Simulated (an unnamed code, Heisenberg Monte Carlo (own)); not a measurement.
## From J_ij to an ordering temperature, by hand: CrTe4Au

The couplings of CrTe4Au come from one DFT run. What ordering temperature do they give in mean field, and can the program's values be reproduced by hand?

Program: the unnamed code. Level of theory: PBE with U = 3.5 eV on Cr d; plane-wave spin-polarised DFT, collinear, default PAW files, exchange couplings from one run's states. Results are calculated unless marked as measured.

In doubt: couplings from runs with rigid moments are approximate, which bears on exchange couplings and what follows from them.

## (1) Starting point

It takes space group P2/m (No. 10, monoclinic). The conventional cell has a = 5.608 Å, b = 4.042 Å, c = 7.573 Å, α = 90.00°, β = 91.10°, γ = 90.00°. Cr has 6 Te at 2.75 to 2.77 Å nearest. Nearest to Te lie 2 Au at 2.69 Å and 1 Cr at 2.75 Å. Te has 2 Cr at 2.77 Å and 1 Te at 2.85 Å and 1 Au at 3.32 Å nearest. Au has 6 Te at 2.69 to 3.32 Å nearest. Farther neighbours and most contacts between anions are not listed.

## (2) Given

input.yaml

```yaml
crystal:
  lattice:
    - [11.2157983468, 0.0, 0.0]
    - [0.0, 4.04164281, 0.0]
    - [-0.1448778543, 0.0, 7.5716833563]
  atoms:
    - { symbol: Cr, position: [0.0, 0.5, 0.5], spin: 3.6 }
    - { symbol: Cr, position: [0.5, 0.5, 0.5], spin: -3.6 }
    - { symbol: Te, position: [0.392572345, 0.5, 0.16999537] }
    - { symbol: Te, position: [0.892572345, 0.5, 0.16999537] }
    - { symbol: Te, position: [0.351342635, 0.0, 0.61605974] }
    - { symbol: Te, position: [0.851342635, 0.0, 0.61605974] }
    - { symbol: Te, position: [0.107427655, 0.5, 0.83000463] }
    - { symbol: Te, position: [0.607427655, 0.5, 0.83000463] }
    - { symbol: Te, position: [0.148657365, 0.0, 0.38394026] }
    - { symbol: Te, position: [0.648657365, 0.0, 0.38394026] }
    - { symbol: Au, position: [0.0, 0.0, 0.0] }
    - { symbol: Au, position: [0.5, 0.0, 0.0] }
magnetization:
  spin_polarized: true
kpoints:
  mp_grid: { grid: [3, 8, 4] }
  band_path:
    path:
      - [0.0, 0.0, 0.0]
      - [0.0, -0.5, 0.0]
      - [0.5, -0.5, 0.0]
      - [0.5, 0.0, 0.0]
      - [0.0, 0.0, 0.0]
      - [0.5, 0.0, -0.5]
      - [0.5, -0.5, -0.5]
    npoints: 11
hamiltonian:
  xc: pbe
  hubbard:
    sites: [{ species: Cr, l: d, u_eff: 3.5, starting_ns: occupation_matrices }]
scf:
  occupations: { method: fermi_dirac, width: 0.05 }
  lower_state_search: "off"
output:
  write_bands: true
  eigenstates:
    nscf_kmesh: { grid: [3, 8, 4] }
    top_band: c194
    exchange_couplings: { magnetic: [{ species: Cr }] }
checkpoint:
  read: ground.run
```

Command:

```
> dft run input.yaml --threads 4 --pin off --max-ram 8192MiB --backend cpu --events-out ev --progress --plain --runs-dir out
```

Numbers of over 12 decimals in the logs are rounded to 6 here.

The program printed:

```text
[...]
k-point 1 ↑: bands = [... 93 lower, 9.3102, 9.5795, 9.7087, 10.0789, 10.7074, 11.0101, 11.4598, 11.4670, ... 21 higher]
  k-point 2 ↑: bands = [... 93 lower, 8.9583, 9.4669, 9.5555, 10.2574, 10.5107, 11.1487, 11.2376, 11.4145, ... 21 higher]
  k-point 34 ↓: bands = [... 93 lower, 8.2812, 8.6482, 9.0637, 9.0839, 10.4285, 10.4361, 10.8782, 10.8786, ... 21 higher]
Occupation matrices written to <dir>
[key lines of the parts left out:]
SCF converged after 13 iterations
Magnetization: -0.0000 μB (97.0000 up, 97.0000 down)
Free energy (F): -88891.920868 eV
Fermi energy:    10.063274 eV
```

The job ended after 5.7 min (4 threads of Arm Neoverse V1, shared host; peak memory 4.8 GiB).

No rotation is typed; constrained moments failed or did not fit here, and the run fell back to rigid ones.

This run about the antiferromagnetic state, at rigid moments, gave the couplings below. The convention is E = −Σ J_ij e_i·e_j over ordered pairs of unit vectors, so every pair counts twice and J > 0 favours parallel moments. The Cr atoms that carry the moments see the same couplings, so one of them stands for all; s is +1 for neighbours whose moment is parallel in this state and −1 for opposed ones.

```csv
distance (Å),neighbours z,s,J (meV)
4.04,2,+1,5.9
5.61,2,-1,-1.77
6.91,4,-1,-4.88
7.57,2,+1,-0.161
8.08,2,+1,0.491
8.58,4,+1,-0.392
9.34,2,-1,-1.29
9.51,2,-1,-0.173
9.84,4,-1,0.197
10.17,4,-1,0.0232
10.33,4,-1,0.0906
```

Shells beyond 10.33 Å are left out: from this cut on the running sum stays, over the next shells, within 2.5 % of the sum out to 11.2 Å, so closeness to the program's value is partly built in; the exercise shows the formula.

## (3) Mean-field temperature

Replace the neighbours of one spin by their thermal mean, ⟨e_j⟩ = s_j m ẑ. Since each pair enters the energy twice, the spin feels E = −h e_z with h = 2 J₀ m and J₀ = Σ z s J. A classical unit vector in this field has m = L(h/k_BT), and the Langevin function starts as L(x) ≈ x/3. A solution with m ≠ 0 first appears where 2 J₀/(3 k_BT) = 1.

| distance (Å) | z × s × J | term (meV) | running J₀ (meV) | 2 J₀/3k_B (K) |
| --- | --- | --- | --- | --- |
| 4.04 | 2 × (+1) × (5.9) | 11.8 | 11.8 | 91.3 |
| 5.61 | 2 × (-1) × (-1.77) | 3.54 | 15.3 | 119 |
| 6.91 | 4 × (-1) × (-4.88) | 19.5 | 34.9 | 270 |
| 7.57 | 2 × (+1) × (-0.161) | -0.322 | 34.5 | 267 |
| 8.08 | 2 × (+1) × (0.491) | 0.982 | 35.5 | 275 |
| 8.58 | 4 × (+1) × (-0.392) | -1.57 | 34.0 | 263 |
| 9.34 | 2 × (-1) × (-1.29) | 2.58 | 36.5 | 283 |
| 9.51 | 2 × (-1) × (-0.173) | 0.346 | 36.9 | 285 |
| 9.84 | 4 × (-1) × (0.197) | -0.788 | 36.1 | 279 |
| 10.17 | 4 × (-1) × (0.0232) | -0.0928 | 36.0 | 278 |
| 10.33 | 4 × (-1) × (0.0906) | -0.362 | 35.6 | 276 |

With k_B = 0.08617 meV/K: T = 2 × 35.63 / (3 × 0.08617) = 276 K. The program, summing all shells, gives 273 K.

## (4) A check against total energies

The energy of a collinear order is −Σ z s J a spin, with the signs s of that order. Summed by program over every pair out to 11.2 Å, against the free energies of self-consistent runs at a smearing of 0.05 eV (meV a magnetic atom, above «antiferro q=(1/2,0,0) +−»; q in fractions of the reciprocal vectors of the smallest cell):

| typed order | from the couplings | self-consistent | largest moment (μB) |
| --- | --- | --- | --- |
| antiferro q=(0,1/2,0) +− | 31.8 | 51.2 | 3.51 |
| ferro + | 49.5 | 56.8 | 3.51 |
| antiferro q=(1/2,1/2,0) +− | 58.6 | 82.4 | 3.49 |

## (5) Results

```yaml
j0_from_the_table: 35.6 meV
mean_field_temperature_by_hand: 276 K
mean_field_temperature_of_the_program: 273 K
```

In words: The table gives J₀ = 35.6 meV and a mean-field temperature of 276 K, 0.85 % from the program's value. Summed by distance, the neighbours at 6.91 Å support the order most, with 19.5 meV. The negative terms, 5 of 11, work against the order and lower J₀ by 3.13 meV together. The couplings miss the energies of the other orders by up to 38 %; leaving out the last 1 Å of pairs moves the sums by up to 0.725 meV. Monte Carlo (own code) at these settings puts a heat-capacity peak at 182 K, with an order of 0.29 along this pattern at the lowest temperature, so the peak need not be this order's. Mean field leaves out fluctuations and overshoots; the program gave no Tyablikov temperature for this state. The measured 255 K (Neel temperature; “Anisotropic physical properties and pressure dependent magnetic ordering of CrAuTe4” (2016, arxiv:1608.02213)) is not set against the computed temperatures: the state computed is of another kind than the measured one, or its couplings lead away from it.

To bear in mind: This exercise is set only for crystals whose listed pairs give the program's mean-field value within 4 %, so that agreement is no test of the method. Temperatures are for classical spins of fixed length. Couplings at rigid moments can miss size and sign. The cell is a computed entry of a database, at its computed volume; whether it is the phase that this substance takes at low temperature was not checked, so the results belong to this structure alone. The program's own search for lower states was off in the run that this rests on. This state has no gap, for one spin at least. Whether the real crystal is a metal was not checked: correlation or a distortion that this level or cell lacks can open a gap in such compounds, and a U can create order in a metal.

[Logs and program files are shortened in this print: banners, set-up blocks, solver, clock and traceback lines can be left out without a mark of their own.]

[Logs are printed without paths, hosts, clocks, repeated set-up lines and the standing remarks that a program may print on its own settings, such as how far it seeks lower states.]

[Hosts, paths, dates, database ids (printed as entryN), source tags and the programs' standing remarks are cut or masked in the printed files.]

[Where a cell is said to come from a database of computed structures, the database is the Materials Project.]
